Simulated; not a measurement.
## V_O in LaOF (R-3m), charge +1

Aim: the structure, spin and electronic states of V_O in LaOF (R-3m) with charge +1. The model is a cell of 36 host atoms with 1 O taken out.

Method: plane-wave PAW DFT, PBEsol; relaxation and single points of a defect supercell at fixed charge in a uniform background.

### 1. The structure

The cell holds 35 atoms: 12 La, 11 O and 12 F. Cell: a = 8.026 Å, b = 12.040 Å, c = 7.079 Å, α = 73.5°, β = 73.5°, γ = 60.0°. It derives from LaOF (space group R-3m). Nearest the centre at fractional (0.688, 0.459, 0.869): La25 at 2.38 Å, La26 at 2.40 Å, La20 at 2.40 Å, La8 at 2.40 Å, F11 at 2.88 Å, F34 at 2.88 Å, F28 at 2.88 Å, O27 at 2.90 Å. The cell carries charge +1.

Structure file:

```xyz
35
Lattice="-4.0132 6.9511 0.0000 -12.0397 0.0000 0.0000 -2.0066 1.1585 6.6894" Properties=species:S:1:pos:R:3 pbc="T T T"
La   -2.0066    1.1585    1.5069
La   -6.0198    3.4756    5.1824
O    -4.0132    2.3170    5.8152
O    -4.0132    2.3170    0.8742
F    -2.0066    1.1585    4.1009
F    -6.0198    3.4756    2.5885
La   -6.0198    1.1585    1.5069
La  -10.0331    3.4756    5.1824
O    -8.0265    2.3170    5.8152
O    -8.0265    2.3170    0.8742
F    -6.0198    1.1585    4.1009
F   -10.0331    3.4756    2.5885
La  -10.0331    1.1585    1.5069
La  -14.0463    3.4756    5.1824
O   -12.0397    2.3170    5.8152
O   -12.0397    2.3170    0.8742
F   -10.0331    1.1585    4.1009
F   -14.0463    3.4756    2.5885
La   -4.0132    4.6341    1.5069
La   -8.0265    6.9511    5.1824
O    -6.0198    5.7926    5.8152
O    -6.0198    5.7926    0.8742
F    -4.0132    4.6341    4.1009
F    -8.0265    6.9511    2.5885
La   -8.0265    4.6341    1.5069
La  -12.0397    6.9511    5.1824
O   -10.0331    5.7926    0.8742
F    -8.0265    4.6341    4.1009
F   -12.0397    6.9511    2.5885
La  -12.0397    4.6341    1.5069
La  -16.0529    6.9511    5.1824
O   -14.0463    5.7926    5.8152
O   -14.0463    5.7926    0.8742
F   -12.0397    4.6341    4.1009
F   -16.0529    6.9511    2.5885
```

Screening for the image-charge correction: ε∞ = (3.78, 3.78, 3.47), ε0 = (15.02, 15.02, 13.46), computed on the host (DFPT, PBEsol).

The cell's shortest repeat is 7.1 Å.

The run is spin-polarised, with the moment locked to 1 μB.

### 2. Relaxing the atoms, PBEsol

Each atom starts 0.08 Å or so off its site in a random direction. Forces are taken at the zone centre alone. The cell holds 1 electron fewer than the neutral one, with a uniform background that keeps it neutral on the whole. The electron count is odd, so at least one spin is unpaired; this run locks the moment at 1 μB.

The input, qp1_M1.relax/input.yaml:

```yaml
crystal:
  lattice:
    - [-2.00661514, 3.47555938, 0.0]
    - [-4.01323029, 0.0, 0.0]
    - [-2.00661514, 1.15851979, 6.68937331]
  atoms:
    - { symbol: La, position: [0.25824221, 0.25824221, 0.22527337] }
    - { symbol: La, position: [0.74175779, 0.74175779, 0.77472663] }
    - { symbol: O, position: [0.3768944, 0.3768944, 0.86931681] }
    - { symbol: O, position: [0.6231056, 0.6231056, 0.13068319] }
    - { symbol: F, position: [0.12898527, 0.12898527, 0.6130442] }
    - { symbol: F, position: [0.87101473, 0.87101473, 0.3869558] }
  supercell: [2, 3, 1]
  defects: [{ vacancy: 26 }]
total_charge: 1
basis:
  ecutwfc: 420
  xc_grid: 2
hamiltonian:
  xc: pbesol
kpoints:
  mp_grid: { grid: [1, 1, 1] }
magnetization:
  spin_polarized: true
  initial_magnetization: 1
  spin_locking: { lock_magnetization: hard }
scf:
  occupations: { method: fixed }
  max_iter: 60
output:
  forces: true
  charged_corrections:
    epsilon: [3.78, 3.78, 3.47]
    static_epsilon: [15.02, 15.02, 13.46]
relax:
  f_tol: 0.02
  max_steps: 80
  random_displacement: { amplitude: 0.08, seed: 2209 }
checkpoint:
  write: "../qp1_M1.relax.run"
  compress: false
  write_wavefunctions: true
  write_every: 100000
```

Command:

```bash
> dft run input.yaml --threads 2 --pin off --max-ram 3768MiB --backend cpu --events-out ev --progress --plain --runs-dir out
```

Numbers of over 12 decimals in the logs are rounded to 6 here.

Log:

```text
[... repeated set-up lines and file paths are left out, and long positions are rounded to six places ...]
Engine: dft, aarch64-unknown-linux-gnu
Pseudopotentials: kind: paw
Pseudopotential: La, paw, valence charge 11, recommended cutoff 420 eV (normal), La.paw
Pseudopotential: O, paw, valence charge 6, recommended cutoff 420 eV (normal), O.paw
Pseudopotential: F, paw, valence charge 7, recommended cutoff 420 eV (normal), F.paw
Functional definition: PBEsol
  exchange = pbesol_x
  correlation = pbesol_c
Crystal: 35 atoms, lattice volume = 559.829 Å³
Basis set: ecut = 420 eV, 10937 PW (Γ), exchange–correlation on 108×162×96 points (8 copies of the dense FFT grid, shifted against one another)
Bands: 176, of which v1, the nominal top of the filled ones, is band 141 counted from 1 (140 counted from 0)
Symmetry: 1 space group operations
k-points: 1
Non-local potential: La, projectors of the file, l = 0: 3, l = 1: 2, l = 2: 2, l = 3: 3
Non-local potential: O, projectors of the file, l = 0: 2, l = 1: 2, l = 2: 1
Non-local potential: F, projectors of the file, l = 0: 2, l = 1: 2, l = 2: 1
PAW form: soft (Blöchl's): semilocal exchange-correlation on the pseudo side does not see the compensation charge
PAW frozen core: La, regenerated for the run's functional, and the local potential with it (the file was generated under x = pbe(κ = 0.804, μ = 0.219515), c = pbe(β = 0.066725))
PAW frozen core: O, regenerated for the run's functional, and the local potential with it (the file was generated under x = pbe(κ = 0.804, μ = 0.219515), c = pbe(β = 0.066725))
PAW frozen core: F, regenerated for the run's functional, and the local potential with it (the file was generated under x = pbe(κ = 0.804, μ = 0.219515), c = pbe(β = 0.066725))
PAW one-centre angular grid: La, 590 points (default); XC on 64 Gauss nodes
PAW one-centre angular grid: O, 110 points (default); XC on 64 Gauss nodes
PAW one-centre angular grid: F, 110 points (default); XC on 64 Gauss nodes
Initial density: superposition of atomic densities (chi_scale 0.1, normalization cell, long waves kept (reshape's long-wave potential 0.37 eV rms))
Starting moments: Σ|m| = 1 μB on 35 of 35 sites
Initial wavefunctions: pseudopotential atomic-orbital guess
Functional: x = pbesol(κ = 0.804, μ = 0.123457), c = pbesol(β = 0.046)
SCF iter   1: F=—  HF=-89892.511794 eV  |F-HF|=—  |Δ(HF+E_count)|=         —  Δρ=2.33e-1 (↑2.33e-1 ↓2.29e-1)  dr2=1.98e3  dr2_m=1.73e-1  M=1.000 μB ∫|m|=1.099 μB  β_m=0.30  ethr=3.10e-3  ⟨swp⟩=5.0  Hψ=1372  notcnv=0  defer=46
preconditioner: auto → Resta (q_TF=auto, 2.432 Å⁻¹)  ε∞=6.7  [insulator: Δε(μ)=0.008 eV  Ē_g=10.510 eV  n_scr=134 (ndim 8)  ℏωp=25.2 eV  f_vac=0.000  ε∞_Penn≈6.7]
spin=Collinear: Resta preconditioning applied to the charge; magnetization (m = ρ↑ − ρ↓) channel mixes plain (no charge-response kernel on spin).
SCF iter   2: F=—  HF=-89827.180258 eV  |F-HF|=—  |Δ(HF+E_count)|=    6.53e1  Δρ=7.66e-2 (↑7.55e-2 ↓7.66e-2)  dr2=1.03e2  dr2_m=5.67e-2  M=1.000 μB ∫|m|=1.023 μB  β_m=0.27  ethr=3.10e-3  ⟨swp⟩=11.5  Hψ=1794  notcnv=0  defer=67
SCF iter   3: F=—  HF=-89807.281458 eV  |F-HF|=—  |Δ(HF+E_count)|=    1.99e1  Δρ=4.40e-2 (↑4.34e-2 ↓4.40e-2)  dr2=4.45e1  dr2_m=4.75e-2  M=1.000 μB ∫|m|=1.021 μB  β_m=0.64  ethr=3.10e-3  ⟨swp⟩=5.0  Hψ=662  notcnv=0  defer=64
SCF iter   4: F=—  HF=-89792.422145 eV  |F-HF|=—  |Δ(HF+E_count)|=    1.49e1  Δρ=7.77e-3 (↑7.77e-3 ↓7.64e-3)  dr2=3.88e0  dr2_m=4.37e-3  M=1.000 μB ∫|m|=1.046 μB  β_m=0.70  ethr=3.10e-3  ⟨swp⟩=8.5  Hψ=1156  notcnv=0  defer=65
SCF iter   5: F=—  HF=-89792.269794 eV  |F-HF|=—  |Δ(HF+E_count)|=   1.52e-1  Δρ=1.08e-2 (↑1.08e-2 ↓9.13e-3)  dr2=3.20e0  dr2_m=1.25e-2  M=1.000 μB ∫|m|=1.076 μB  β_m=0.80  ethr=1.38e-3  ⟨swp⟩=9.0  Hψ=1119  notcnv=0  defer=65
SCF iter   6: F=—  HF=-89791.889131 eV  |F-HF|=—  |Δ(HF+E_count)|=   3.81e-1  Δρ=7.48e-3 (↑7.27e-3 ↓7.48e-3)  dr2=1.63e0  dr2_m=1.26e-3  M=1.000 μB ∫|m|=1.061 μB  β_m=0.72  ethr=1.14e-3  ⟨swp⟩=7.5  Hψ=911  notcnv=0  defer=66
SCF iter   7: F=—  HF=-89791.636642 eV  |F-HF|=—  |Δ(HF+E_count)|=   2.52e-1  Δρ=4.07e-3 (↑3.73e-3 ↓4.07e-3)  dr2=5.64e-1  dr2_m=8.04e-4  M=1.000 μB ∫|m|=1.065 μB  β_m=0.75  ethr=5.81e-4  ⟨swp⟩=4.0  Hψ=714  notcnv=0  defer=63
SCF iter   8: F=—  HF=-89791.557696 eV  |F-HF|=—  |Δ(HF+E_count)|=   7.89e-2  Δρ=2.80e-3 (↑2.64e-3 ↓2.80e-3)  dr2=2.91e-1  dr2_m=1.88e-4  M=1.000 μB ∫|m|=1.060 μB  β_m=0.83  ethr=2.01e-4  ⟨swp⟩=5.0  Hψ=349  notcnv=0  defer=66
SCF iter   9: F=—  HF=-89791.498867 eV  |F-HF|=—  |Δ(HF+E_count)|=   5.88e-2  Δρ=1.61e-3 (↑1.61e-3 ↓1.45e-3)  dr2=9.17e-2  dr2_m=1.32e-4  M=1.000 μB ∫|m|=1.059 μB  β_m=0.81  ethr=1.04e-4  ⟨swp⟩=5.0  Hψ=535  notcnv=0  defer=67
SCF iter  10: F=—  HF=-89791.468405 eV  |F-HF|=—  |Δ(HF+E_count)|=   3.05e-2  Δρ=3.43e-4 (↑3.43e-4 ↓3.12e-4)  dr2=3.30e-3  dr2_m=3.64e-5  M=1.000 μB ∫|m|=1.056 μB  β_m=0.89  ethr=3.26e-5  ⟨swp⟩=8.0  Hψ=887  notcnv=0  defer=66
SCF iter  11: F=—  HF=-89791.469278 eV  |F-HF|=—  |Δ(HF+E_count)|=   8.73e-4  Δρ=2.67e-4 (↑2.67e-4 ↓2.56e-4)  dr2=1.48e-3  dr2_m=2.22e-6  M=1.000 μB ∫|m|=1.056 μB  β_m=0.77  ethr=1.17e-6  ⟨swp⟩=5.5  Hψ=674  notcnv=0  defer=67
SCF iter  12: F=—  HF=-89791.469082 eV  |F-HF|=—  |Δ(HF+E_count)|=   1.96e-4  Δρ=1.03e-4 (↑1.03e-4 ↓9.58e-5)  dr2=2.13e-4  dr2_m=6.36e-7  M=1.000 μB ∫|m|=1.056 μB  β_m=0.74  ethr=5.28e-7  ⟨swp⟩=4.0  Hψ=581  notcnv=0  defer=67
SCF iter  13: F=—  HF=-89791.469132 eV  |F-HF|=—  |Δ(HF+E_count)|=   5.07e-5  Δρ=3.48e-5 (↑3.48e-5 ↓3.34e-5)  dr2=2.33e-5  dr2_m=4.09e-7  M=1.000 μB ∫|m|=1.056 μB  β_m=0.74  ethr=7.57e-8  ⟨swp⟩=3.0  Hψ=609  notcnv=0  defer=67
SCF iter  14: F=—  HF=-89791.469141 eV  |F-HF|=—  |Δ(HF+E_count)|=   8.47e-6  Δρ=1.64e-5 (↑1.64e-5 ↓1.59e-5)  dr2=5.70e-6  dr2_m=4.94e-8  M=1.000 μB ∫|m|=1.056 μB  β_m=0.75  ethr=3.56e-9  ⟨swp⟩=4.5  Hψ=1204  notcnv=0
SCF iter  15: F=-89791.469144 eV  HF=-89791.469145 eV  |F-HF|=4.22e-7  |Δ(HF+E_count)|=   3.95e-6  Δρ=9.19e-6 (↑9.11e-6 ↓9.19e-6)  dr2=1.65e-6  dr2_m=6.77e-9  M=1.000 μB ∫|m|=1.056 μB  ethr=2.03e-9  ⟨swp⟩=4.0  Hψ=932  notcnv=0
SCF 1 converged in 15 iterations: F = -89791.469144 eV  dr2 = 1.65e-6
  greatest PAW one-centre occupation: 0.974 electrons in one spin orbital (limit 2), on the La atom at site 24 (counted from 0), in its partial waves of l = 0
relax step   1: F+E_penalty+E_count = -89791.46914432 eV  Δ(F+E_penalty+E_count) = +0.000e0 eV  max|allowed force component| = 1.388e0 eV/Å  Δτ_max = 0.0000 Å  (15 SCF iters, dr2 threshold 1.00e-5 eV, accepted)
[... the SCF cycles and remarks between the steps are left out from here to the last step ...]
[...]
SCF iter   8: F=-89792.641228 eV  HF=-89792.641228 eV  |F-HF|=5.24e-9  |Δ(HF+E_count)|=   5.46e-9  Δρ=5.33e-7 (↑5.30e-7 ↓5.33e-7)  dr2=5.47e-9  dr2_m=1.24e-11  M=1.000 μB ∫|m|=1.043 μB  ethr=3.56e-11  ⟨swp⟩=4.0  Hψ=884  notcnv=0
SCF 7 converged in 8 iterations: F = -89792.641228 eV  dr2 = 5.47e-9
relax step   7: F+E_penalty+E_count = -89792.64122759 eV  Δ(F+E_penalty+E_count) = -1.265e-3 eV  max|allowed force component| = 1.508e-2 eV/Å  Δτ_max = 0.0091 Å  (8 SCF iters, accepted)
NSCF: frozen V_eff on 1 k-points
the band table was solved once a step of the walk had ended and its energy, with any forces and stress, was formed, with the checks that follow a solve (2138 applications of the Hamiltonian). They found nothing against the state; [...]
SCF converged after 8 iterations
Stability checked in part: among states of this total moment the steps that led to this state did not find it unstable. No probe was made; neither looks for a lower state of another moment (fixed_total_moment; see scf.lower_state_search)
Magnetization: 1.0000 μB (141.0000 up, 140.0000 down)
Absolute magnetization: 1.0447 μB (∫|ρ↑−ρ↓|, with the PAW one-centre terms)
Spin contamination: 0.0014 ħ² per cell (⟨S²⟩ above its minimum at these occupations)
Per-site moments (μB) at R_I (Å): [(0.000617729, 0.978730), (0.00106467, 0.974278), (-0.000307601, 0.975027), [... 32 left out ...]
Free energy (F): -89792.641228 eV
Harris-Foulkes:  -89792.641228 eV  (|F-HF|=5.24e-9)
Internal energy: -89792.641228 eV  (E = F + TS)
E sigma→0 (E₀):  -89792.641228 eV
Fermi energy:    11.050554 (↑ 11.050554, ↓ 8.132348) eV
--- Per-component energies (eV) ---
  E_band       = -520.674055
  E_kinetic    = 6708.207553
  E_local      = -14525.879969  (includes V_loc(G=0)·N_el)
  E_nonlocal   = 2590.077214
  E_hartree    = 5350.901153
  E_xc         = -3412.880018
  E_vxc        = -4022.214656  (∫ρ·V_xc dr)
  E_paw        = -67951.090860  (= ΣΔE_a)
  E_vpaw       = -1972.716361  (= ΣTr[D̂ρ^β])
  E_aug_tail   = 0.050944  (compensation charges beyond the density's cutoff)
  E_ewald      = -18554.958837
  E_core_change = 2.931592  (= ΣΔE_core)
  E_smearing   = -0.000000  (= −TS)
  E_closure    = -0.000000  (closes the sum)
  E_deformation_potential = 18.756236  (in the stress; not in F)
  Σ components = -89792.641228   (vs F -89792.641228, Δ=0.00e0)
--- Forces (eV/Å), atoms counted from 1 ---
  atom   1  La    -0.00391950    -0.00480117    -0.00006348
  atom   2  La    -0.00498195     0.00555465     0.00127321
  atom   3  O      0.00173421    -0.00706404    -0.00207277
  atom   4  O     -0.00468972     0.00812805    -0.00020824
  atom   5  F      0.00066210     0.00055242     0.00476074
  atom   6  F     -0.00082064    -0.00602087     0.00218424
  atom   7  La     0.00110811    -0.00124479    -0.01085713
  atom   8  La     0.00366534    -0.00350821     0.00224635
  atom   9  O      0.00065558    -0.00428956     0.00320394
  atom  10  O     -0.00115792     0.01246045     0.00306111
  atom  11  F     -0.00009344    -0.00128065     0.00399586
  atom  12  F     -0.00348775    -0.00442769    -0.00030009
  atom  13  La     0.00456184    -0.00350320     0.00511983
  atom  14  La    -0.00134775     0.00102822     0.00124988
  atom  15  O      0.00716573    -0.00548130    -0.00326830
  atom  16  O     -0.00373108     0.00778532    -0.00603821
  atom  17  F     -0.00025689     0.00178489     0.00077121
  atom  18  F      0.00345697    -0.00202608    -0.00300478
  atom  19  La    -0.00204368    -0.00331975     0.00081712
  atom  20  La    -0.00474215     0.00015641    -0.01023552
  atom  21  O      0.00266319    -0.01111169    -0.00623560
  atom  22  O     -0.00014929     0.00300090     0.00701337
  atom  23  F      0.00176497     0.00407234    -0.00174520
  atom  24  F      0.00193529     0.00564423     0.00333323
  atom  25  La    -0.00138697    -0.00765576    -0.01126879
  atom  26  La     0.00442026     0.00724341    -0.00880585
  atom  27  O     -0.00589374     0.00176427     0.01507937
  atom  28  F      0.00003191    -0.00135502     0.00085891
  atom  29  F     -0.00161031    -0.00400658    -0.00252073
  atom  30  La     0.01006579    -0.00132427    -0.00089025
  atom  31  La     0.00236955     0.00671284     0.00429211
  atom  32  O      0.00151976    -0.00263191     0.00721623
  atom  33  O     -0.00664779     0.00830227    -0.00006627
  atom  34  F     -0.00293294    -0.00019817     0.00132007
  atom  35  F      0.00211962     0.00105376    -0.00020286
  max |Σ_I F_I| component: 1.27e-5 eV/Å
--- Charged-cell corrections in eV (Makov–Payne, q = +1.000 e, ε = [15.020, 15.020, 13.460]) ---
  F (periodic)     = -89792.641228  (uncorrected; the corrections below are reported, never added to it)
  E_corr1          = +0.166012  (monopole, q²α_M/2ε̄L, of the cell on which ε is isotropic)
  F Makov-Payne    = -89792.475216  (F + E_corr1; no measured alignment; for a localised charge, not one spread in a band: unchecked)
  no potential alignment in this run, which stands beside a crystal: run the host's input off dft write-host-input, and read the two finished runs by dft place-levels (neither reads a slab, a wire or a sheet, whose cell leaves a vacuum)
--- Band table (eV) ---
  k-point 0 ↑: bands = ["-21.4125", "-21.2994", "-21.2742", "-21.2322", [... 168 left out ...] "13.6792", "13.6955", "13.6972", "13.7037"]
  k-point 0 ↓: bands = ["-21.3908", "-21.2689", "-21.2407", "-21.2221", [... 168 left out ...] "13.6906", "13.7069", "13.7098", "13.7153"]
--- Relaxed structure (7 steps of the walk, 5 accepted, 0 SCFs on fresh bases) ---
  F+E_penalty+E_count = -89792.64122759 eV   max|allowed force component| = 1.508e-2 eV/Å
  atoms:
    - { symbol: La, position: [0.132367, 0.084044, 0.222472] }
    - { symbol: La, position: [0.370273, 0.248540, 0.775304] }
    - { symbol: O, position: [0.193058, 0.122644, 0.867782] }
    - { symbol: O, position: [0.310549, 0.210058, 0.128382] }
    - { symbol: F, position: [0.065841, 0.042551, 0.610678] }
    - { symbol: F, position: [0.430937, 0.293078, 0.394554] }
    - { symbol: La, position: [0.131104, 0.417565, 0.222679] }
    - { symbol: La, position: [0.357089, 0.588605, 0.771515] }
    - { symbol: O, position: [0.188487, 0.461245, 0.867138] }
    - { symbol: O, position: [0.323177, 0.539586, 0.121242] }
    - { symbol: F, position: [0.049288, 0.380071, 0.622020] }
    - { symbol: F, position: [0.434231, 0.624885, 0.388448] }
    - { symbol: La, position: [0.130568, 0.753144, 0.219661] }
    - { symbol: La, position: [0.374850, 0.913602, 0.771615] }
    - { symbol: O, position: [0.188317, 0.792422, 0.866229] }
    - { symbol: O, position: [0.312439, 0.875213, 0.126904] }
    - { symbol: F, position: [0.062503, 0.711722, 0.607036] }
    - { symbol: F, position: [0.437930, 0.955361, 0.385538] }
    - { symbol: La, position: [0.630188, 0.085201, 0.223897] }
    - { symbol: La, position: [0.882268, 0.237560, 0.770966] }
    - { symbol: O, position: [0.691015, 0.124947, 0.867346] }
    - { symbol: O, position: [0.805098, 0.219306, 0.120691] }
    - { symbol: F, position: [0.563726, 0.044241, 0.610608] }
    - { symbol: F, position: [0.939228, 0.288765, 0.388557] }
    - { symbol: La, position: [0.626900, 0.416752, 0.245716] }
    - { symbol: La, position: [0.877555, 0.586649, 0.768900] }
    - { symbol: O, position: [0.806945, 0.538548, 0.120031] }
    - { symbol: F, position: [0.571844, 0.380673, 0.620778] }
    - { symbol: F, position: [0.941065, 0.621811, 0.379406] }
    - { symbol: La, position: [0.630389, 0.751272, 0.222592] }
    - { symbol: La, position: [0.867865, 0.917516, 0.772504] }
    - { symbol: O, position: [0.692925, 0.790533, 0.867882] }
    - { symbol: O, position: [0.809289, 0.876974, 0.128354] }
    - { symbol: F, position: [0.571521, 0.700657, 0.617772] }
    - { symbol: F, position: [0.936023, 0.960153, 0.381598] }
```

The job ended after 67 s (2 threads of Arm Neoverse V2, shared host; peak memory 0.92 GiB).

Relaxation path:

| step | energy less that of the first step (eV) | largest force component (eV/Å) |
| --- | --- | --- |
| 1 | 0.0000 | 1.3883 |
| 2 | -0.8323 | 1.0072 |
| 3 | -1.1635 | 0.0998 |
| 4 | -1.1179 | 0.3000 |
| 5 | -1.1708 | 0.0349 |
| 6 | -1.1611 | 0.0967 |
| 7 | -1.1721 | 0.0151 |

Relaxation steps 4, 6 were tried and not accepted.

The atoms that moved most (Å, from the sites as typed, ahead of the random displacement, the mean shift of all atoms taken out):

| atom | dx | dy | dz | length |
| --- | --- | --- | --- | --- |
| La25 | 0.005 | 0.005 | 0.147 | 0.147 |
| F28 | -0.092 | 0.057 | 0.062 | 0.125 |
| F11 | 0.003 | -0.099 | 0.070 | 0.121 |
| O22 | -0.089 | -0.060 | -0.057 | 0.121 |
| La20 | 0.083 | 0.072 | -0.015 | 0.111 |
| La8 | -0.030 | -0.103 | -0.011 | 0.108 |
| O27 | 0.075 | -0.048 | -0.061 | 0.108 |
| F34 | 0.076 | 0.051 | 0.042 | 0.100 |

Final coordinates:

```xyz
35
Lattice="-4.0132 6.9511 0.0000 -12.0397 0.0000 0.0000 -2.0066 1.1585 6.6894" Properties=species:S:1:pos:R:3 pbc="T T T"
La   -1.9895    1.1778    1.4882
La   -6.0341    3.4720    5.1863
O    -3.9927    2.3473    5.8049
O    -4.0330    2.3074    0.8588
F    -2.0019    1.1652    4.0851
F    -6.0497    3.4526    2.6393
La   -6.0003    1.1693    1.4896
La  -10.0678    3.3760    5.1610
O    -8.0497    2.3148    5.8006
O    -8.0367    2.3869    0.8110
F    -6.0219    1.0632    4.1609
F   -10.0456    3.4684    2.5985
La  -10.0324    1.1621    1.4694
La  -14.0522    3.4996    5.1616
O   -12.0345    2.3126    5.7945
O   -12.0458    2.3188    0.8489
F   -10.0378    1.1377    4.0607
F   -14.0334    3.4908    2.5790
La   -4.0042    4.6399    1.4977
La   -7.9479    7.0259    5.1573
O    -6.0180    5.8082    5.8020
O    -6.1136    5.7362    0.8074
F    -4.0203    4.6259    4.0846
F    -8.0257    6.9788    2.5992
La   -8.0265    4.6423    1.6437
La  -12.1278    6.9908    5.1435
O    -9.9633    5.7482    0.8029
F    -8.1238    4.6941    4.1526
F   -12.0244    6.9810    2.5380
La  -12.0216    4.6398    1.4890
La  -16.0797    6.9276    5.1676
O   -14.0401    5.8221    5.8056
O   -14.0639    5.7742    0.8586
F   -11.9690    4.6884    4.1325
F   -16.0821    6.9485    2.5527
```

The largest force component ends at 0.0151 eV/Å, within the tolerance of 0.02 eV/Å. The energy fell by 1.17 eV, counted from the randomly displaced start.

The atoms nearest to the centre after the run:

| atom | distance (Å) |
| --- | --- |
| La8 | 2.504 |
| La26 | 2.505 |
| La20 | 2.510 |
| La25 | 2.518 |
| F28 | 2.760 |
| F11 | 2.770 |
| O22 | 2.775 |
| F34 | 2.793 |
| O27 | 2.794 |
| O10 | 2.809 |

(Continued in part 2 of 2.)

[Logs are printed without paths, hosts, clocks, repeated set-up lines and the standing remarks that a program may print on its own settings, such as how far it seeks lower states.]

[Hosts, paths, dates, database ids (printed as entryN), source tags and the programs' standing remarks are cut or masked in the printed files.]

[A defect's name tells the site on which it was built; relaxed atoms can leave that site.]

[For some hosts the program warned that the k-mesh of the response run may be too coarse for force constants and the static dielectric constant; such warnings are not shown here.]
